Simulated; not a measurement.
**H_i (4-fold void) in MgH2 (P4_2/mnm): charge-transition levels and formation energies**

Wanted: the transition levels of a self-interstitial in MgH2 (P4_2/mnm), from a cell of 72 host atoms with 1 H put in.

Calculated with an electronic-structure code; place-levels on PBEsol runs: charge-transition levels and formation energies with image-charge correction and potential alignment at the atomic sites; PAW set soft_1.

## (1) The structure

The cell holds 73 atoms: 24 Mg and 49 H. Its edges and angles: a = 8.954 Å, b = 8.954 Å, c = 9.023 Å, α = 90.0°, β = 90.0°, γ = 90.0°. It derives from MgH2 (space group P4_2/mnm). Nearest the centre at fractional (0.250, 0.000, 0.750): H73 at 0.00 Å, H36 at 1.79 Å, H33 at 1.79 Å, H16 at 1.79 Å, H17 at 1.79 Å, Mg31 at 2.36 Å, Mg14 at 2.36 Å, Mg50 at 2.36 Å.

As a file:

```xyz
73
Lattice="8.9539 0.0000 0.0000 0.0000 8.9539 0.0000 0.0000 0.0000 9.0229" Properties=species:S:1:pos:R:3 pbc="T T T"
Mg    2.2385    2.2385    1.5038
Mg    0.0000    0.0000    0.0000
H     3.1139    3.1139    0.0000
H     3.6015    0.8755    1.5038
H     1.3630    1.3630    0.0000
H     0.8755    3.6015    1.5038
Mg    2.2385    2.2385    4.5114
Mg    0.0000    0.0000    3.0076
H     3.1139    3.1139    3.0076
H     3.6015    0.8755    4.5114
H     1.3630    1.3630    3.0076
H     0.8755    3.6015    4.5114
Mg    2.2385    2.2385    7.5191
Mg    0.0000    0.0000    6.0153
H     3.1139    3.1139    6.0153
H     3.6015    0.8755    7.5191
H     1.3630    1.3630    6.0153
H     0.8755    3.6015    7.5191
Mg    2.2385    6.7154    1.5038
Mg    0.0000    4.4769    0.0000
H     3.1139    7.5909    0.0000
H     3.6015    5.3524    1.5038
H     1.3630    5.8400    0.0000
H     0.8755    8.0784    1.5038
Mg    2.2385    6.7154    4.5114
Mg    0.0000    4.4769    3.0076
H     3.1139    7.5909    3.0076
H     3.6015    5.3524    4.5114
H     1.3630    5.8400    3.0076
H     0.8755    8.0784    4.5114
Mg    2.2385    6.7154    7.5191
Mg    0.0000    4.4769    6.0153
H     3.1139    7.5909    6.0153
H     3.6015    5.3524    7.5191
H     1.3630    5.8400    6.0153
H     0.8755    8.0784    7.5191
Mg    6.7154    2.2385    1.5038
Mg    4.4769    0.0000    0.0000
H     7.5909    3.1139    0.0000
H     8.0784    0.8755    1.5038
H     5.8400    1.3630    0.0000
H     5.3524    3.6015    1.5038
Mg    6.7154    2.2385    4.5114
Mg    4.4769    0.0000    3.0076
H     7.5909    3.1139    3.0076
H     8.0784    0.8755    4.5114
H     5.8400    1.3630    3.0076
H     5.3524    3.6015    4.5114
Mg    6.7154    2.2385    7.5191
Mg    4.4769    0.0000    6.0153
H     7.5909    3.1139    6.0153
H     8.0784    0.8755    7.5191
H     5.8400    1.3630    6.0153
H     5.3524    3.6015    7.5191
Mg    6.7154    6.7154    1.5038
Mg    4.4769    4.4769    0.0000
H     7.5909    7.5909    0.0000
H     8.0784    5.3524    1.5038
H     5.8400    5.8400    0.0000
H     5.3524    8.0784    1.5038
Mg    6.7154    6.7154    4.5114
Mg    4.4769    4.4769    3.0076
H     7.5909    7.5909    3.0076
H     8.0784    5.3524    4.5114
H     5.8400    5.8400    3.0076
H     5.3524    8.0784    4.5114
Mg    6.7154    6.7154    7.5191
Mg    4.4769    4.4769    6.0153
H     7.5909    7.5909    6.0153
H     8.0784    5.3524    7.5191
H     5.8400    5.8400    6.0153
H     5.3524    8.0784    7.5191
H     2.2385    0.0000    6.7672
```

Screening for the image-charge correction: ε∞ = (4.15, 4.15, 4.20), ε0 = (11.83, 11.83, 8.63), from a response run on this crystal (DFPT, PBEsol) at that run's own cell.

The cell's shortest repeat is 9.0 Å.

## (2) The runs of each charge state

A transition level is the Fermi level at which two charge states cost the same, so each charge needs its own total energy, at its own relaxed structure.

Random displacements of about 0.05 Å break the site symmetry at the start, so that the relaxation can reach a distorted minimum if there is one. Forces are taken at the zone centre alone. The cell holds 1 electron more than the neutral one, with a uniform background that keeps it neutral on the whole.

The sampling was tested on the host first: at the k-points planned (1x1x1 Gamma-centred) its energy lies 0.018 eV an atom from the dense-mesh value, under the bound of 0.02 eV set for this test; that bounds the host's error, not the defect's.

One of the inputs; charge, spin and start change from state to state.

qm1.relax_smeared/input.yaml

```yaml
crystal:
  lattice:
    - [4.47694601, 0.0, 0.0]
    - [0.0, 4.47694601, 0.0]
    - [0.0, 0.0, 3.00763238]
  atoms:
    - { symbol: Mg, position: [0.5, 0.5, 0.5] }
    - { symbol: Mg, position: [0.0, 0.0, 0.0] }
    - { symbol: H, position: [0.69554832, 0.69554832, 0.0] }
    - { symbol: H, position: [0.80445168, 0.19554832, 0.5] }
    - { symbol: H, position: [0.30445168, 0.30445168, 0.0] }
    - { symbol: H, position: [0.19554832, 0.80445168, 0.5] }
  supercell: [2, 2, 3]
  defects: [{ interstitial: { symbol: H, position: [0.25, 0.0, 0.75] } }]
total_charge: -1
basis:
  ecutwfc: 420
  xc_grid: 2
hamiltonian:
  xc: pbesol
  pseudopotentials: { kind: paw, paw: { folder: soft_1 }, xc_functional: pbe }
kpoints:
  mp_grid: { grid: [1, 1, 1] }
scf:
  occupations: { method: fermi_dirac, width: 0.01 }
  max_iter: 60
output:
  forces: true
  charged_corrections: { epsilon: [4.15, 4.15, 4.2], static_epsilon: [11.83, 11.83, 8.63] }
relax:
  f_tol: 0.01
  max_steps: 80
  random_displacement: { amplitude: 0.05, seed: 9167 }
checkpoint:
  write: "../qm1.relax_smeared.run"
  compress: false
  write_wavefunctions: true
  write_every: 100000
```

Command:

```
> dft run input.yaml --threads 4 --pin off --max-ram 7536MiB --backend cpu --events-out ev --progress --plain --runs-dir out
```

The run of this state that the levels use, under PBEsol:

qm1.point/input.yaml

```yaml
crystal:
  checkpoint: "../qm1.relax_smeared.run"
  host: checkpoint
total_charge: -1
basis:
  ecutwfc: 420
  xc_grid: 2
hamiltonian:
  xc: pbesol
  pseudopotentials: { kind: paw, paw: { folder: soft_1 }, xc_functional: pbe }
kpoints:
  mp_grid: { grid: [1, 1, 1] }
scf:
  occupations: { method: fermi_dirac, width: 0.01 }
  max_iter: 60
output:
  forces: true
  eigenvalues: true
  charged_corrections:
    epsilon: [4.15, 4.15, 4.2]
    static_epsilon: [11.83, 11.83, 8.63]
    defect_position: [0.25, 0.0, 0.75]
  eigenstates: { localisation: true }
  populations: true
  band_densities: [{ bands: [v1, v1] }, { bands: [c1, c1] }]
  write_density: true
  write_potential: true
  volumetric_format: npy
  elf: true
checkpoint:
  read: "../qm1.relax_smeared.run"
  write: "../qm1.point.run"
  compress: false
  write_wavefunctions: false
  write_every: 100000
```

Relaxations under PBEsol at the zone centre alone; times on 4 threads of Arm Neoverse V2, shared host:

```
charge  moment (μB)  occupations    outcome  steps  largest displacement against the far atoms (Å)  time
    −1            0  fermi-dirac  converged      6                                            0.52  13 s
    +1            0  fermi-dirac  converged     14                                            1.43  28 s
```

Single points under PBEsol at the zone centre alone; times on 4 threads of Arm Neoverse V2, shared host:

```
charge  moment (μB)  occupations    outcome   time
    −1            0  fermi-dirac  converged  2.4 s
    +1            0  fermi-dirac  converged  2.3 s
```

Distances (Å) from H73 to the nearest atoms after relaxation with PBEsol:

```
charge  moment (μB)       1.       2.       3.       4.      5.      6.
    −1            0  Mg 2.14  Mg 2.15  Mg 2.15  Mg 2.16  H 2.29  H 2.29
    +1            0   H 0.78  Mg 2.23  Mg 2.34  Mg 2.34  H 2.45  H 2.45
```

## (3) place-levels, PBEsol

A charged cell interacts with its images and the background, and its potential has another zero than the host's. place-levels removes the first by a point-charge model, screened by the static dielectric constant since the ions have relaxed around the charge, and the second by comparing potentials at atoms far from the defect.

The host is a run of the defect-free crystal in the same cutoffs, grids and k-points, so that basis and sampling errors cancel in part in the differences. Its band edges come from a run of the primitive cell that searches the zone for them. The host is run in a cell of 18 atoms on a matching mesh. Chemical potentials are energies per atom of H (H2 molecule), run with the same functional and cutoff.

levels.point.yaml

```yaml
host:
  run: host.point.run
  levels_from: { run: edges.point.run }
states: [qm1.point.run, qp1.point.run]
geometry_from:
  qm1.point.run: qm1.relax_smeared.run
  qp1.point.run: qp1.relax_smeared.run
  host.point.run: host.relax.run
chemical_potentials:
  H:
    energy: -15.609228
    dataset: "<sha256 of the dataset>"
epsilon: [4.15, 4.15, 4.2]
static_epsilon: [11.83, 11.83, 8.63]
vertical:
  - { from: qm1.point.run, to: qm1.point_neutral.run }
  - { from: qp1.point.run, to: qp1.point_neutral.run }
```

Command:

```
> dft place-levels levels.point.yaml -- --threads 4 --pin off --max-ram 7536MiB
```

Numbers of over 12 decimals in the logs are rounded to 6 here.

Log:

```text
[... repeated set-up lines and file paths are left out, and long positions are rounded to six places ...]
(+1/-1) 2.446 eV above the valence edge, 1.028 eV under the conduction edge
formation energy of charge +1: -1.102 eV with the Fermi level at the valence edge
formation energy of charge -1: +3.789 eV with the Fermi level at the valence edge
vertical -1 to 0: no energy, since no alignment is typed
  the change from vertical[0].from (qm1.point.run) to vertical[0].to (qm1.point_neutral.run): by its potential at epsilon [4.15, 4.15, 4.2] it stands at 0.249 0.999 0.751, with an rms radius of about 2.5 Å (1.6 1.6 1.1 Å across the planes of the cell's [...]
vertical +1 to 0: no energy, since no alignment is typed
  the change from vertical[1].from (qp1.point.run) to vertical[1].to (qp1.point_neutral.run): by its spins about the atoms it stands at 0.104 0.900 0.833, with an rms radius of about 3.7 Å (2.2 2.2 2.0 Å across the planes of the cell's vectors); [...]
  edges by pbesol of host.levels_from (edges.point.run), its mesh sampled to repeats of 26.86 Å (the valence edge +0.430 eV and the conduction edge -0.939 eV from those of the host's own run), gap 3.473 eV; the host is sampled to repeats of 8.95 Å
  the defect's cells are sampled to repeats of 8.95 Å, like sampling
  charge +1: -46670.8821 eV with its correction of +0.227 eV, at epsilon [11.83, 11.83, 8.63], aligned at sites: +0.0153 eV, mean over 36 atomic sites at or beyond 4.48 Å from the defect at [0.2500, 0.0000, 0.7500], with +0.000000 for the charge's moments and [...]
  charge -1: -46662.0522 eV with its correction of +0.161 eV, at epsilon [11.83, 11.83, 8.63], aligned at sites: +0.0505 eV, mean over 36 atomic sites at or beyond 4.48 Å from the defect at [0.2500, 0.0000, 0.7500], with +0.000000 for the charge's moments and [...]
  of states[1] (qp1.point.run): it parts from the run at its places by a charge that spreads by about 2.2 Å along one vector (1.6 Å or more is wide), by the spins about the atoms, where the cell does not tell a trapped carrier from a band state. [...]
  of states[0] (qm1.point.run): it parts from the run at its places by a charge that spreads by about 1.6 Å along one vector (1.6 Å or more is wide), by its potential at epsilon [4.15, 4.15, 4.2], taken for that of held ions (one typed too small widens it), [...]
  of vertical[0].from (qm1.point.run): its only k-point is the zone centre, where a defect's energies can be off by tenths of an eV or more: see "From the zone centre to a mesh" in the quickstart; [...]
  of vertical[0].to (qm1.point_neutral.run): its only k-point is the zone centre, where a defect's energies can be off by tenths of an eV or more: see "From the zone centre to a mesh" in the quickstart; [...]
  of vertical[1].from (qp1.point.run): its only k-point is the zone centre, where a defect's energies can be off by tenths of an eV or more: see "From the zone centre to a mesh" in the quickstart; [...]
  of vertical[1].to (qp1.point_neutral.run): its only k-point is the zone centre, where a defect's energies can be off by tenths of an eV or more: see "From the zone centre to a mesh" in the quickstart; [...]
```

Wall time 0.21 s (4 threads of Arm Neoverse V2, shared host).

Levels between the charges placed, in eV above the valence top:

```
        gap (eV)  (+1/−1)
PBEsol      3.47     2.45
```

Corrections by state:

```
charge  moment (μB)  image terms and alignment (eV)  band filling (eV)                                 ε used  over the lowest of its charge, as the program ranks them, band filling apart (eV)
    +1          0.0                           0.227                  -  principal values (8.63, 11.83, 11.83)                                                                              0.000
    −1          0.0                           0.161                  -  principal values (8.63, 11.83, 11.83)                                                                              0.000
```

The charged structures listed were also run neutral, and place-levels reads from each pair, by the potential or the spins, how wide the charge is by which they differ; that can be the carrier of either run.

```
charge  rms radius (Å)  spread where it is widest against the cell (Å)  wide from (Å)  reading
    +1             3.7                                            2.18           1.55     wide
    −1             2.5                                            1.57           1.55     wide
```

The neutral runs of these pairs need not share the spin of the lowest neutral state, and very wide values only mean spread over the cell.

From the program's caveats on the states, each cut to its opening words:

- charge +1: it parts from the run at its places by a charge that spreads by about 2.2 Å along one vector (1.6 Å or more is wide), by the spins about the atoms, where the [...]
- charge +1, −1: its only k-point is the zone centre, where a defect's energies can be off by tenths of an eV or more
- charge +1: its displacements don't fall off away from the defect: farther atoms stand 0.043 Å off the host's places
- charge −1: it parts from the run at its places by a charge that spreads by about 1.6 Å along one vector (1.6 Å or more is wide), by its potential at epsilon [4.15, 4.15, [...]
- charge −1: its displacements don't fall off away from the defect: farther atoms stand 0.066 Å off the host's places

The host's formation energy from the elements is -0.207 eV per atom; it sets how far the chemical potentials can move.

Limit set by the element alone; other compounds of these elements are not counted. Chemical potentials from the elements' reference states: H 0.00 eV, Mg -0.62 eV. Formation energy by charge state (H-rich; gap 3.47 eV):

```
charge  at valence top (eV)  at conduction bottom (eV)  correction included (eV)
    +1                -1.10                       2.37                      0.23
    −1                 3.79                       0.32                      0.16
```

Fermi level (eV), lowest formation energy (eV) and a bar from the least value:
```
     0.00      -1.10 
     0.32      -0.79 ####
     0.63      -0.47 ########
     0.95      -0.16 ############
     1.26       0.16 ################
     1.58       0.48 ####################
     1.90       0.79 ########################
     2.21       1.11 ############################
     2.53       1.26 ##############################
     2.84       0.95 ##########################
     3.16       0.63 ######################
     3.47       0.32 ##################
```

Limit set by the element alone; other compounds of these elements are not counted. Chemical potentials from the elements' reference states: Mg 0.00 eV, H -0.31 eV. Formation energy by charge state (Mg-rich; gap 3.47 eV):

```
charge  at valence top (eV)  at conduction bottom (eV)  correction included (eV)
    +1                -0.79                       2.68                      0.23
    −1                 4.10                       0.63                      0.16
```

(Fermi level (eV), lowest formation energy (eV)): (0.00, -0.79), (0.32, -0.48), (0.63, -0.16), (0.95, 0.16), (1.26, 0.47), (1.58, 0.79), (1.90, 1.10), (2.21, 1.42), (2.53, 1.57), (2.84, 1.26), (3.16, 0.94), (3.47, 0.63)

## (4) Another choice

A choice is tested by changing it alone.

levels.try0.yaml is levels.point.yaml with these lines changed:

```diff
-epsilon: [4.15, 4.15, 4.2]
-static_epsilon: [11.83, 11.83, 8.63]
+epsilon: 500.0
+static_epsilon: 500.0
```

Command:

```
> dft place-levels levels.try0.yaml -- --threads 4 --pin off --max-ram 7536MiB
```

Log:

```text
(+1/-1) 2.452 eV above the valence edge, 1.021 eV under the conduction edge
formation energy of charge +1: -1.235 eV with the Fermi level at the valence edge
formation energy of charge -1: +3.669 eV with the Fermi level at the valence edge
vertical -1 to 0: no energy, since no alignment is typed
vertical +1 to 0: no energy, since no alignment is typed
[...]
[... the lines on each state left out ...]
```

The job ended after 0.2 s (4 threads of Arm Neoverse V2, shared host).

The change: a very large dielectric constant, which removes the point-charge term and changes the alignment.

Levels in eV above the valence top; the changed ones are not the defect's:

```
           gap (eV)  (+1/−1)
  changed      3.47     2.45
as set up      3.47     2.45
```

The largest shift is 0.01 eV.

## (5) Summary of results

```yaml
gap_of_the_host: 3.47 eV (PBEsol)
level_plus_1_minus_1: 2.45 eV above the valence top
lowest_of_the_charges_placed_just_above_the_valence_top_0p02_ev: +1
lowest_of_the_charges_placed_just_below_the_conduction_bottom_0p02_ev: −1
lowest_formation_energy_at_mid_gap_of_the_charges_run_h_rich: 0.63 eV
lowest_formation_energy_at_mid_gap_of_the_charges_run_mg_rich: 0.95 eV
```

Of the charges placed (−1 and +1), the lowest changes at 2.45 eV (+1/−1) above the valence top, in a gap of 3.47 eV. Charge 0 is missing from the list. Charges above +1 and below −1 were not placed, so these runs say nothing of levels that involve them. States placed: +1 at 0 μB; −1 at 0 μB. Other spin states or structures, where not listed, weren't placed. At charge +1 the atom put in ends up to 1.4 Å from its starting place, so the name tells the start alone and the levels can join different sites. What this leaves open: sampling at the zone centre alone can move energies of charged and open-shell states by tenths of an eV or more in cells of this size; the images are only 9.0 Å apart; PBEsol makes the gap too small and tends to spread out bound carriers.

[Logs are printed without paths, hosts, clocks, repeated set-up lines and the standing remarks that a program may print on its own settings, such as how far it seeks lower states.]

[Hosts, paths, dates, database ids (printed as entryN), source tags and the programs' standing remarks are cut or masked in the printed files.]

[Where a table of states has a column of steps, it counts the stored structures, which are thinned; the runs took as many ionic steps or more.]

[A defect's name tells the site on which it was built; relaxed atoms can leave that site.]

[For some hosts the program warned that the k-mesh of the response run may be too coarse for force constants and the static dielectric constant; such warnings are not shown here.]
